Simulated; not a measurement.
# The vacancy V_Sr in SrO (Fm-3m) at charge 0

One charge state (0) of a vacancy in SrO (Fm-3m), run in a cell of 54 host atoms with 1 Sr taken out.

Main program and level: unnamed code; plane-wave PAW DFT, r2SCAN; relaxation and single points of a defect supercell.

### Step 1. Starting point

The cell holds 53 atoms: 26 Sr and 27 O. Its edges and angles: a = 11.275 Å, b = 11.275 Å, c = 11.275 Å, α = 60.0°, β = 60.0°, γ = 60.0°. It derives from SrO (space group Fm-3m). Nearest the centre at fractional (0.500, 0.500, 0.500): O51 at 2.66 Å, O35 at 2.66 Å, O47 at 2.66 Å, O29 at 2.66 Å, O45 at 2.66 Å, O33 at 2.66 Å, Sr21 at 3.76 Å, Sr15 at 3.76 Å.

The host's dielectric constants go in as inputs: 3.86 for the electrons alone, 21.43 with the ions, computed on the host (DFPT, PBEsol, on the r2SCAN cell), and a cell off the functional's own equilibrium shifts the ionic part.

The relaxed host is scaled by +3.0 % along all axes; the dielectric constants are those of the unstrained host.

The cell's shortest repeat is 11.3 Å.

### Step 2. Relaxing the atoms, r2SCAN

Each atom starts 0.05 Å or so off its site in a random direction: a symmetric start keeps its symmetry, and would miss off-centre moves and Jahn–Teller distortions. Forces are taken at one point at (¼, ¼, ¼).

A first try with fixed occupations did not converge (60 cycles in all, 41 s). This run has a Fermi–Dirac width of 0.01 eV.

File q0.relax_smeared/input.yaml:

```yaml
crystal:
  lattice:
    - [0.0, 7.97262016, 7.97262016]
    - [7.97262016, 0.0, 7.97262016]
    - [7.97262016, 7.97262016, 0.0]
  atoms:
    - { symbol: Sr, position: [0.16666667, 0.16666667, 0.16666667] }
    - { symbol: O, position: [0.0, 0.0, 0.0] }
    - { symbol: Sr, position: [0.16666667, 0.16666667, 0.5] }
    - { symbol: O, position: [0.0, 0.0, 0.33333333] }
    - { symbol: Sr, position: [0.16666667, 0.16666667, 0.83333333] }
    - { symbol: O, position: [0.0, 0.0, 0.66666667] }
    - { symbol: Sr, position: [0.16666667, 0.5, 0.16666667] }
    - { symbol: O, position: [0.0, 0.33333333, 0.0] }
    - { symbol: Sr, position: [0.16666667, 0.5, 0.5] }
    - { symbol: O, position: [0.0, 0.33333333, 0.33333333] }
    - { symbol: Sr, position: [0.16666667, 0.5, 0.83333333] }
    - { symbol: O, position: [0.0, 0.33333333, 0.66666667] }
    - { symbol: Sr, position: [0.16666667, 0.83333333, 0.16666667] }
    - { symbol: O, position: [0.0, 0.66666667, 0.0] }
    - { symbol: Sr, position: [0.16666667, 0.83333333, 0.5] }
    - { symbol: O, position: [0.0, 0.66666667, 0.33333333] }
    - { symbol: Sr, position: [0.16666667, 0.83333333, 0.83333333] }
    - { symbol: O, position: [0.0, 0.66666667, 0.66666667] }
    - { symbol: Sr, position: [0.5, 0.16666667, 0.16666667] }
    - { symbol: O, position: [0.33333333, 0.0, 0.0] }
    - { symbol: Sr, position: [0.5, 0.16666667, 0.5] }
    - { symbol: O, position: [0.33333333, 0.0, 0.33333333] }
    - { symbol: Sr, position: [0.5, 0.16666667, 0.83333333] }
    - { symbol: O, position: [0.33333333, 0.0, 0.66666667] }
    - { symbol: Sr, position: [0.5, 0.5, 0.16666667] }
    - { symbol: O, position: [0.33333333, 0.33333333, 0.0] }
    - { symbol: O, position: [0.33333333, 0.33333333, 0.33333333] }
    - { symbol: Sr, position: [0.5, 0.5, 0.83333333] }
    - { symbol: O, position: [0.33333333, 0.33333333, 0.66666667] }
    - { symbol: Sr, position: [0.5, 0.83333333, 0.16666667] }
    - { symbol: O, position: [0.33333333, 0.66666667, 0.0] }
    - { symbol: Sr, position: [0.5, 0.83333333, 0.5] }
    - { symbol: O, position: [0.33333333, 0.66666667, 0.33333333] }
    - { symbol: Sr, position: [0.5, 0.83333333, 0.83333333] }
    - { symbol: O, position: [0.33333333, 0.66666667, 0.66666667] }
    - { symbol: Sr, position: [0.83333333, 0.16666667, 0.16666667] }
    - { symbol: O, position: [0.66666667, 0.0, 0.0] }
    - { symbol: Sr, position: [0.83333333, 0.16666667, 0.5] }
    - { symbol: O, position: [0.66666667, 0.0, 0.33333333] }
    - { symbol: Sr, position: [0.83333333, 0.16666667, 0.83333333] }
    - { symbol: O, position: [0.66666667, 0.0, 0.66666667] }
    - { symbol: Sr, position: [0.83333333, 0.5, 0.16666667] }
    - { symbol: O, position: [0.66666667, 0.33333333, 0.0] }
    - { symbol: Sr, position: [0.83333333, 0.5, 0.5] }
    - { symbol: O, position: [0.66666667, 0.33333333, 0.33333333] }
    - { symbol: Sr, position: [0.83333333, 0.5, 0.83333333] }
    - { symbol: O, position: [0.66666667, 0.33333333, 0.66666667] }
    - { symbol: Sr, position: [0.83333333, 0.83333333, 0.16666667] }
    - { symbol: O, position: [0.66666667, 0.66666667, 0.0] }
    - { symbol: Sr, position: [0.83333333, 0.83333333, 0.5] }
    - { symbol: O, position: [0.66666667, 0.66666667, 0.33333333] }
    - { symbol: Sr, position: [0.83333333, 0.83333333, 0.83333333] }
    - { symbol: O, position: [0.66666667, 0.66666667, 0.66666667] }
  host:
    repeats: [3, 3, 3]
    atoms:
      - { symbol: Sr, position: [0.5, 0.5, 0.5] }
      - { symbol: O, position: [0.0, 0.0, 0.0] }
basis:
  ecutwfc: 500
  xc_grid: 2
hamiltonian:
  xc: r2scan
  pseudopotentials: { kind: paw, paw: { folder: soft_1 } }
kpoints:
  mp_grid: { grid: [1, 1, 1], shift: [0.25, 0.25, 0.25] }
scf:
  occupations: { method: fermi_dirac, width: 0.01 }
  max_iter: 60
output:
  forces: true
  charged_corrections:
    epsilon: 3.86
    static_epsilon: 21.43
    defect_position: [0.5, 0.5, 0.5]
relax:
  f_tol: 0.02
  max_steps: 80
  random_displacement: { amplitude: 0.05, seed: 6301 }
checkpoint:
  write: "../q0.relax_smeared.run"
  compress: false
  write_wavefunctions: true
  write_every: 100000
```

Run with:

```bash
$ dft run input.yaml --threads 8 --pin off --max-ram 15073MiB --backend cpu --events-out ev --progress --plain --runs-dir out
```

Numbers of over 12 decimals in the logs are rounded to 6 here.

Log:

```text
[... repeated set-up lines and file paths are left out, and long positions are rounded to six places ...]
Engine: dft, aarch64-unknown-linux-gnu
Pseudopotentials: kind: paw
Pseudopotential: Sr, paw, valence charge 10, recommended cutoff 500 eV (meta_gga), soft_1/Sr.paw
Pseudopotential: O, paw, valence charge 6, recommended cutoff 500 eV (meta_gga), soft_1/O.paw
Functional definition: r2SCAN
  parameter k0 = 0.174
  parameter k1 = 0.065
  parameter a1 = 4.9479
  exchange = r2scan_x(k0 = k0, k1 = k1, a1 = a1)
  correlation = r2scan_c
Crystal: 53 atoms, lattice volume = 1013.522 Å³
Basis set: ecut = 500 eV, 25821 PW (Γ), exchange–correlation on 180×180×180 points (8 copies of the dense FFT grid, shifted against one another)
Bands: 264, of which v1, the nominal top of the filled ones, is band 211 counted from 1 (210 counted from 0)
Symmetry: 1 space group operations
k-points: 1
Non-local potential: Sr, projectors of the file, l = 0: 3, l = 1: 2, l = 2: 2
Non-local potential: O, projectors of the file, l = 0: 2, l = 1: 2, l = 2: 1
PAW form: soft (Blöchl's): semilocal exchange-correlation on the pseudo side does not see the compensation charge
PAW frozen core: Sr, regenerated for the run's functional (the file was generated under x = pbe(κ = 0.804, μ = 0.219515), c = pbe(β = 0.066725))
PAW frozen core: O, regenerated for the run's functional (the file was generated under x = pbe(κ = 0.804, μ = 0.219515), c = pbe(β = 0.066725))
PAW one-centre angular grid: Sr, 302 points (default); XC on 160 Gauss nodes
PAW one-centre angular grid: O, 302 points (default); XC on 160 Gauss nodes
Initial density: superposition of atomic densities (chi_scale 0.1, normalization cell, long waves kept (reshape's long-wave potential 0.27 eV rms))
Initial wavefunctions: pseudopotential atomic-orbital guess
Functional: x = r2scan, c = r2scan; τ floored in thin density (d = 2e-4 eV/Å³)
SCF iter   1: F=—  HF=-107869.790229 eV  |F-HF|=—  |Δ(HF+E_count)|=         —  Δρ=8.42e-2  dr2=7.06e1  dr2_τ=2.31e0  ethr=3.10e-3  ⟨swp⟩=10.0  Hψ=1449  notcnv=0  defer=42
preconditioner: auto → Resta (q_TF=auto, 2.358 Å⁻¹)  ε∞=3.2  [insulator: Δε(μ)=0.069 eV  Ē_g=15.034 eV  σ=0.010 eV  W_gap=0.94  n_scr=228 (ndim 8)  ℏωp=22.4 eV  f_vac=0.004  D(μ)=11.70/eV (n_scr^D=58)  ε∞_Penn≈3.2]
SCF iter   2: F=—  HF=-107866.662989 eV  |F-HF|=—  |Δ(HF+E_count)|=    3.13e0  Δρ=5.31e-2  dr2=3.57e1  dr2_τ=3.56e0  ethr=3.10e-3  ⟨swp⟩=3.0  Hψ=579  notcnv=0  defer=48
SCF iter   3: F=—  HF=-107864.824816 eV  |F-HF|=—  |Δ(HF+E_count)|=    1.84e0  Δρ=4.27e-2  dr2=2.65e1  dr2_τ=1.22e0  ethr=3.10e-3  ⟨swp⟩=3.0  Hψ=504  notcnv=0  defer=45
SCF iter   4: F=—  HF=-107865.319740 eV  |F-HF|=—  |Δ(HF+E_count)|=   4.95e-1  Δρ=3.58e-2  dr2=1.63e1  dr2_τ=1.06e0  ethr=3.10e-3  ⟨swp⟩=3.0  Hψ=585  notcnv=0  defer=45
SCF iter   5: F=—  HF=-107864.831056 eV  |F-HF|=—  |Δ(HF+E_count)|=   4.89e-1  Δρ=3.37e-2  dr2=1.59e1  dr2_τ=9.14e-1  ethr=3.10e-3  ⟨swp⟩=2.0  Hψ=412  notcnv=0  defer=45
SCF iter   6: F=—  HF=-107865.062106 eV  |F-HF|=—  |Δ(HF+E_count)|=   2.31e-1  Δρ=3.96e-2  dr2=2.42e1  dr2_τ=7.37e-1  ethr=3.10e-3  ⟨swp⟩=2.0  Hψ=324  notcnv=0  defer=45
SCF iter   7: F=—  HF=-107864.891323 eV  |F-HF|=—  |Δ(HF+E_count)|=   1.71e-1  Δρ=3.17e-2  dr2=1.52e1  dr2_τ=6.99e-1  ethr=3.10e-3  ⟨swp⟩=2.0  Hψ=297  notcnv=0  defer=45
SCF iter   8: F=—  HF=-107864.245661 eV  |F-HF|=—  |Δ(HF+E_count)|=   6.46e-1  Δρ=3.34e-2  dr2=1.72e1  dr2_τ=5.67e-1  ethr=3.10e-3  ⟨swp⟩=2.0  Hψ=305  notcnv=0  defer=45
SCF iter   9: F=—  HF=-107863.828103 eV  |F-HF|=—  |Δ(HF+E_count)|=   4.18e-1  Δρ=1.45e-2  dr2=3.23e0  dr2_τ=1.07e-1  ethr=3.10e-3  ⟨swp⟩=1.0  Hψ=219  notcnv=0  defer=45
SCF iter  10: F=—  HF=-107863.813767 eV  |F-HF|=—  |Δ(HF+E_count)|=   1.43e-2  Δρ=2.49e-2  dr2=9.55e0  dr2_τ=3.15e-1  ethr=7.65e-4  ⟨swp⟩=1.0  Hψ=304  notcnv=0  defer=45  recentre
SCF iter  11: F=—  HF=-107863.841995 eV  |F-HF|=—  |Δ(HF+E_count)|=   2.82e-2  Δρ=1.64e-2  dr2=4.15e0  dr2_τ=7.72e-2  ethr=7.65e-4  ⟨swp⟩=2.0  Hψ=287  notcnv=0  defer=45
SCF iter  12: F=—  HF=-107863.857810 eV  |F-HF|=—  |Δ(HF+E_count)|=   1.58e-2  Δρ=2.34e-2  dr2=8.68e0  dr2_τ=2.61e-1  ethr=7.65e-4  ⟨swp⟩=1.0  Hψ=219  notcnv=0  defer=45
SCF iter  13: F=—  HF=-107863.719020 eV  |F-HF|=—  |Δ(HF+E_count)|=   1.39e-1  Δρ=1.27e-2  dr2=2.61e0  dr2_τ=8.01e-2  ethr=7.65e-4  ⟨swp⟩=1.0  Hψ=219  notcnv=0  defer=45
SCF iter  14: F=—  HF=-107863.763696 eV  |F-HF|=—  |Δ(HF+E_count)|=   4.47e-2  Δρ=1.48e-2  dr2=3.39e0  dr2_τ=1.11e-1  ethr=6.19e-4  ⟨swp⟩=1.0  Hψ=219  notcnv=0  defer=45
SCF iter  15: F=—  HF=-107863.730054 eV  |F-HF|=—  |Δ(HF+E_count)|=   3.36e-2  Δρ=1.64e-2  dr2=4.34e0  dr2_τ=1.21e-1  ethr=6.19e-4  ⟨swp⟩=1.0  Hψ=219  notcnv=0  defer=45
SCF iter  16: F=—  HF=-107863.622117 eV  |F-HF|=—  |Δ(HF+E_count)|=   1.08e-1  Δρ=6.71e-3  dr2=6.96e-1  dr2_τ=1.86e-2  ethr=6.19e-4  ⟨swp⟩=1.0  Hψ=219  notcnv=0  defer=45
SCF iter  17: F=—  HF=-107863.634576 eV  |F-HF|=—  |Δ(HF+E_count)|=   1.25e-2  Δρ=8.17e-3  dr2=1.05e0  dr2_τ=2.99e-2  ethr=1.65e-4  ⟨swp⟩=1.0  Hψ=219  notcnv=0  defer=45
SCF iter  18: F=—  HF=-107863.626043 eV  |F-HF|=—  |Δ(HF+E_count)|=   8.53e-3  Δρ=1.06e-2  dr2=1.73e0  dr2_τ=6.58e-2  ethr=1.65e-4  ⟨swp⟩=1.0  Hψ=304  notcnv=0  defer=45
SCF iter  19: F=—  HF=-107863.610123 eV  |F-HF|=—  |Δ(HF+E_count)|=   1.59e-2  Δρ=6.01e-3  dr2=5.46e-1  dr2_τ=7.58e-3  ethr=1.65e-4  ⟨swp⟩=1.0  Hψ=219  notcnv=0  defer=45
SCF iter  20: F=—  HF=-107863.605637 eV  |F-HF|=—  |Δ(HF+E_count)|=   4.49e-3  Δρ=3.67e-3  dr2=2.03e-1  dr2_τ=8.48e-3  ethr=1.29e-4  ⟨swp⟩=1.0  Hψ=219  notcnv=0  defer=45
SCF iter  21: F=—  HF=-107863.604260 eV  |F-HF|=—  |Δ(HF+E_count)|=   1.38e-3  Δρ=2.98e-3  dr2=1.41e-1  dr2_τ=5.03e-3  ethr=4.82e-5  ⟨swp⟩=1.0  Hψ=219  notcnv=0  defer=45
SCF iter  22: F=—  HF=-107863.601904 eV  |F-HF|=—  |Δ(HF+E_count)|=   2.36e-3  Δρ=1.46e-3  dr2=3.25e-2  dr2_τ=4.51e-4  ethr=3.34e-5  ⟨swp⟩=1.0  Hψ=219  notcnv=0  defer=45
SCF iter  23: F=—  HF=-107863.604051 eV  |F-HF|=—  |Δ(HF+E_count)|=   2.15e-3  Δρ=2.74e-3  dr2=1.15e-1  dr2_τ=3.60e-3  ethr=7.69e-6  ⟨swp⟩=1.0  Hψ=219  notcnv=0  defer=45  recentre
SCF iter  24: F=—  HF=-107863.601504 eV  |F-HF|=—  |Δ(HF+E_count)|=   2.55e-3  Δρ=7.87e-4  dr2=8.28e-3  dr2_τ=3.89e-4  ethr=7.69e-6  ⟨swp⟩=1.0  Hψ=219  notcnv=0  defer=45
SCF iter  25: F=—  HF=-107863.602532 eV  |F-HF|=—  |Δ(HF+E_count)|=   1.03e-3  Δρ=4.24e-4  dr2=2.13e-3  dr2_τ=6.62e-5  ethr=1.96e-6  ⟨swp⟩=1.0  Hψ=219  notcnv=0  defer=45
SCF iter  26: F=—  HF=-107863.602572 eV  |F-HF|=—  |Δ(HF+E_count)|=   3.98e-5  Δρ=4.13e-4  dr2=2.39e-3  dr2_τ=9.48e-5  ethr=5.05e-7  ⟨swp⟩=1.0  Hψ=219  notcnv=0  defer=45
[...]
relax step   1: F+E_penalty+E_count = -107863.60253743 eV  Δ(F+E_penalty+E_count) = +0.000e0 eV  max|allowed force component| = 1.578e0 eV/Å  Δτ_max = 0.0000 Å  (32 SCF iters, dr2 threshold 1.00e-5 eV, accepted)
[... the SCF cycles and remarks between the steps are left out from here to the last step ...]
relax step   2: F+E_penalty+E_count = -107865.12631878 eV  Δ(F+E_penalty+E_count) = -1.524e0 eV  max|allowed force component| = 5.081e-1 eV/Å  Δτ_max = 0.1979 Å  (16 SCF iters, dr2 threshold 1.00e-4 eV, accepted)
relax step   3: F+E_penalty+E_count = -107865.30011912 eV  Δ(F+E_penalty+E_count) = -1.738e-1 eV  max|allowed force component| = 3.997e-2 eV/Å  Δτ_max = 0.0914 Å  (14 SCF iters, dr2 threshold 1.61e-5 eV, accepted)
SCF iter   1: F=—  HF=-107865.298244 eV  |F-HF|=—  |Δ(HF+E_count)|=         —  Δρ=2.06e-3  dr2=7.42e-2  dr2_τ=5.24e-2  ethr=3.13e-5  ⟨swp⟩=7.0  Hψ=705  notcnv=0  defer=48
SCF iter   2: F=—  HF=-107865.305543 eV  |F-HF|=—  |Δ(HF+E_count)|=   7.30e-3  Δρ=1.37e-3  dr2=3.70e-2  dr2_τ=3.86e-4  ethr=1.76e-5  ⟨swp⟩=2.0  Hψ=308  notcnv=0  defer=48
SCF iter   3: F=—  HF=-107865.304237 eV  |F-HF|=—  |Δ(HF+E_count)|=   1.31e-3  Δρ=8.76e-4  dr2=1.60e-2  dr2_τ=2.46e-4  ethr=8.78e-6  ⟨swp⟩=2.0  Hψ=217  notcnv=0  defer=48
SCF iter   4: F=—  HF=-107865.303265 eV  |F-HF|=—  |Δ(HF+E_count)|=   9.71e-4  Δρ=4.33e-4  dr2=4.04e-3  dr2_τ=3.67e-5  ethr=3.80e-6  ⟨swp⟩=1.0  Hψ=216  notcnv=0  defer=48
SCF iter   5: F=—  HF=-107865.303140 eV  |F-HF|=—  |Δ(HF+E_count)|=   1.25e-4  Δρ=3.05e-4  dr2=2.22e-3  dr2_τ=1.35e-5  ethr=9.57e-7  ⟨swp⟩=1.0  Hψ=216  notcnv=0  defer=48
SCF iter   6: F=—  HF=-107865.303069 eV  |F-HF|=—  |Δ(HF+E_count)|=   7.05e-5  Δρ=2.67e-4  dr2=1.43e-3  dr2_τ=1.03e-5  ethr=5.27e-7  ⟨swp⟩=1.0  Hψ=216  notcnv=0  defer=48
SCF iter   7: F=—  HF=-107865.302972 eV  |F-HF|=—  |Δ(HF+E_count)|=   9.72e-5  Δρ=1.63e-4  dr2=4.57e-4  dr2_τ=4.43e-6  ethr=3.39e-7  ⟨swp⟩=1.0  Hψ=216  notcnv=0  defer=48
SCF iter   8: F=—  HF=-107865.302826 eV  |F-HF|=—  |Δ(HF+E_count)|=   1.47e-4  Δρ=9.51e-5  dr2=1.48e-4  dr2_τ=1.70e-6  ethr=1.08e-7  ⟨swp⟩=2.0  Hψ=221  notcnv=0  defer=48
SCF iter   9: F=—  HF=-107865.302828 eV  |F-HF|=—  |Δ(HF+E_count)|=   2.87e-6  Δρ=6.74e-5  dr2=7.90e-5  dr2_τ=6.88e-7  ethr=3.51e-8  ⟨swp⟩=1.0  Hψ=216  notcnv=0  defer=48
SCF iter  10: F=—  HF=-107865.303950 eV  |F-HF|=—  |Δ(HF+E_count)|=   1.12e-3  Δρ=3.82e-5  dr2=2.88e-5  dr2_τ=2.42e-7  ethr=1.87e-8  ⟨swp⟩=2.0  Hψ=296  notcnv=0  defer=48
SCF iter  11: F=—  HF=-107865.303946 eV  |F-HF|=—  |Δ(HF+E_count)|=   3.70e-6  Δρ=2.15e-5  dr2=7.55e-6  dr2_τ=1.03e-7  ethr=6.83e-9  ⟨swp⟩=2.0  Hψ=229  notcnv=0  defer=48
SCF iter  12: F=—  HF=-107865.303945 eV  |F-HF|=—  |Δ(HF+E_count)|=   7.08e-7  Δρ=1.21e-5  dr2=2.08e-6  dr2_τ=5.82e-8  ethr=1.79e-9  ⟨swp⟩=2.0  Hψ=291  notcnv=0  defer=48
SCF iter  13: F=—  HF=-107865.303945 eV  |F-HF|=—  |Δ(HF+E_count)|=   5.28e-8  Δρ=5.26e-6  dr2=3.98e-7  dr2_τ=8.10e-9  ethr=4.92e-10  ⟨swp⟩=2.0  Hψ=284  notcnv=0  defer=48
SCF iter  14: F=—  HF=-107865.303945 eV  |F-HF|=—  |Δ(HF+E_count)|=   2.69e-9  Δρ=3.25e-6  dr2=1.37e-7  dr2_τ=2.16e-9  ethr=9.43e-11  ⟨swp⟩=2.0  Hψ=296  notcnv=0  defer=48
SCF iter  15: F=-107865.303945 eV  HF=-107865.303945 eV  |F-HF|=6.01e-8  |Δ(HF+E_count)|=   4.34e-9  Δρ=1.93e-6  dr2=6.72e-8  dr2_τ=6.25e-10  ethr=2.37e-11  ⟨swp⟩=4.0  Hψ=757  notcnv=0
SCF 4 converged in 15 iterations: F = -107865.303945 eV  dr2 = 6.72e-8
relax step   4: F+E_penalty+E_count = -107865.30394521 eV  Δ(F+E_penalty+E_count) = -3.826e-3 eV  max|allowed force component| = 4.642e-3 eV/Å  Δτ_max = 0.0101 Å  (15 SCF iters, accepted)
NSCF: frozen V_eff on 1 k-points
the band table was solved once a step of the walk had ended and its energy, with any forces and stress, was formed, with the checks that follow a solve (1287 applications of the Hamiltonian). They found nothing against the state; [...]
iter 1 solved again at ethr=1.62e-11 eV; its pass at ethr=3.10e-3 eV (dr2=6.84e-8 eV) is discarded
SCF iter   1: F=—  HF=-107865.303945 eV  |F-HF|=—  |Δ(HF+E_count)|=         —  Δρ=1.93e-6  dr2=6.71e-8  dr2_τ=6.22e-10  ethr=1.62e-11  ⟨swp⟩=1.0  Hψ=734  notcnv=0
SCF iter   2: F=-107865.303945 eV  HF=-107865.303945 eV  |F-HF|=3.80e-8  |Δ(HF+E_count)|=   1.91e-9  Δρ=1.48e-6  dr2=4.18e-8  dr2_τ=3.26e-10  ethr=1.59e-11  ⟨swp⟩=3.0  Hψ=658  notcnv=0
SCF 5 converged in 2 iterations: F = -107865.303945 eV  dr2 = 4.18e-8
NSCF: frozen V_eff on 1 k-points
the band table was solved once a step of the walk had ended and its energy, with any forces and stress, was formed, with the checks that follow a solve (944 applications of the Hamiltonian). They found nothing against the state; [...]
SCF converged after 2 iterations
Free energy (F): -107865.303945 eV
Harris-Foulkes:  -107865.303945 eV  (|F-HF|=3.80e-8)
Internal energy: -107865.276199 eV  (E = F + TS)
E sigma→0 (E₀):  -107865.290072 eV
Entropy (-TS):   -0.027746 eV (-0.524 meV/atom)
Fermi energy:    6.107506 eV
--- Per-component energies (eV) ---
  E_band       = -2465.152846
  E_kinetic    = 10627.706545
  E_local      = -25631.688993  (includes V_loc(G=0)·N_el)
  E_nonlocal   = 7432.960414
  E_hartree    = 7121.675071
  E_xc         = -6231.148264
  E_vxc        = -7236.519056  (∫ρ·V_xc dr)
  E_paw        = -74939.136057  (= ΣΔE_a)
  E_vpaw       = -2322.355815  (= ΣTr[D̂ρ^β])
  E_aug_tail   = 0.006891  (compensation charges beyond the density's cutoff)
  E_vtau       = 421.388414  (kinetic-family band-sum trace: ∫τ·v_τ [+ j·A + Jᵃ·Aᵃ] dr)
  E_ewald      = -26240.992454
  E_core_change = -4.659352  (= ΣΔE_core)
  E_smearing   = -0.027746  (= −TS)
  E_closure    = 0.000000  (closes the sum)
  Σ components = -107865.303945   (vs F -107865.303945, Δ=0.00e0)
--- Forces (eV/Å), atoms counted from 1 ---
  atom   1  Sr     0.00321921     0.00235664     0.00203862
  atom   2  O     -0.00012956     0.00015879    -0.00014101
  [... 25 atoms left out ...]
  atom  28  Sr     0.00115125     0.00032385     0.00056916
  atom  29  O      0.00044723     0.00178828    -0.00485982
  [... 2 atoms left out ...]
  atom  32  Sr     0.00126690     0.00138267     0.00087410
  atom  33  O      0.00066253    -0.00383843     0.00202811
  [... 1 atom left out ...]
  atom  35  O      0.00394408    -0.00107465    -0.00177076
  [... 2 atoms left out ...]
  atom  38  Sr     0.00071825    -0.00011508     0.00136302
  [... 5 atoms left out ...]
  atom  44  Sr     0.00046071     0.00026152     0.00137322
  atom  45  O     -0.00445345     0.00107003    -0.00030843
  [... 1 atom left out ...]
  atom  47  O     -0.00124594     0.00413484    -0.00131619
  [... 3 atoms left out ...]
  atom  51  O     -0.00240985    -0.00187257     0.00382344
  [... 2 atoms left out ...]
  max |Σ_I F_I| component: 1.65e-2 eV/Å
--- Band table (eV) ---
  k-point 0: bands = ["-27.5510", "-27.5294", "-27.5086", "-27.5055", [... 256 left out ...] "13.5790", "13.5792", "13.6476", "13.6476"]
--- Relaxed structure (4 steps of the walk, 4 accepted, 0 SCFs on fresh bases) ---
  F+E_penalty+E_count = -107865.30394521 eV   max|allowed force component| = 4.642e-3 eV/Å
  atoms:
    - { symbol: Sr, position: [0.166405, 0.165888, 0.166059] }
    - { symbol: O, position: [-1.058074656212066e-5, -0.000519, -0.000317] }
    [... 25 atoms left out ...]
    - { symbol: Sr, position: [0.499916, 0.499385, 0.827789] }
    - { symbol: O, position: [0.316901, 0.316433, 0.682847] }
    [... 2 atoms left out ...]
    - { symbol: Sr, position: [0.499916, 0.827558, 0.499573] }
    - { symbol: O, position: [0.316897, 0.682660, 0.316619] }
    [... 1 atom left out ...]
    - { symbol: O, position: [0.316830, 0.682588, 0.682745] }
    [... 2 atoms left out ...]
    - { symbol: Sr, position: [0.828050, 0.171422, 0.499682] }
    [... 5 atoms left out ...]
    - { symbol: Sr, position: [0.828096, 0.499374, 0.499618] }
    - { symbol: O, position: [0.683184, 0.316445, 0.316583] }
    [... 1 atom left out ...]
    - { symbol: O, position: [0.683071, 0.316313, 0.682769] }
    [... 3 atoms left out ...]
    - { symbol: O, position: [0.683062, 0.682580, 0.316534] }
    [... 2 atoms left out ...]
```

Wall time 86 s (8 threads of Arm Neoverse V2, shared host); peak memory 2.6 GiB.

The steps of the relaxation:

| step | energy less that of the first step (eV) | largest force component (eV/Å) |
| --- | --- | --- |
| 1 | 0.0000 | 1.5783 |
| 2 | -1.5238 | 0.5081 |
| 3 | -1.6976 | 0.0400 |
| 4 | -1.7014 | 0.0046 |

The atoms that moved most (Å, from the sites as typed, ahead of the random displacement, the mean shift of all atoms taken out):

| atom | dx | dy | dz | length |
| --- | --- | --- | --- | --- |
| O35 | 0.262 | -0.001 | -0.001 | 0.262 |
| O33 | 0.001 | -0.262 | 0.001 | 0.262 |
| O47 | -0.001 | 0.262 | -0.001 | 0.262 |
| O51 | 0.000 | -0.001 | 0.262 | 0.262 |
| O29 | 0.001 | 0.001 | -0.262 | 0.262 |
| O45 | -0.262 | 0.001 | 0.001 | 0.262 |
| Sr25 | 0.043 | 0.043 | 0.002 | 0.061 |
| Sr9 | 0.002 | 0.043 | 0.043 | 0.061 |

The largest force component ends at 0.0046 eV/Å, within the tolerance of 0.02 eV/Å. The energy fell by 1.70 eV, counted from the randomly displaced start.

Neighbours of the ideal centre at the end:

| atom | distance (Å) |
| --- | --- |
| O35 | 2.913 |
| O51 | 2.915 |
| O47 | 2.917 |
| O33 | 2.922 |
| O29 | 2.923 |
| O45 | 2.926 |
| Sr32 | 3.690 |
| Sr28 | 3.692 |
| Sr44 | 3.694 |
| Sr15 | 3.696 |
| Sr11 | 3.697 |
| Sr30 | 3.698 |
| Sr23 | 3.700 |
| Sr42 | 3.701 |
| Sr38 | 3.702 |
| Sr9 | 3.702 |

[end of part 1 of 2]

[Logs are printed without paths, hosts, clocks, repeated set-up lines and the standing remarks that a program may print on its own settings, such as how far it seeks lower states.]

[Hosts, paths, dates, database ids (printed as entryN), source tags and the programs' standing remarks are cut or masked in the printed files.]

[A defect's name tells the site on which it was built; relaxed atoms can leave that site.]

[For some hosts the program warned that the k-mesh of the response run may be too coarse for force constants and the static dielectric constant; such warnings are not shown here.]
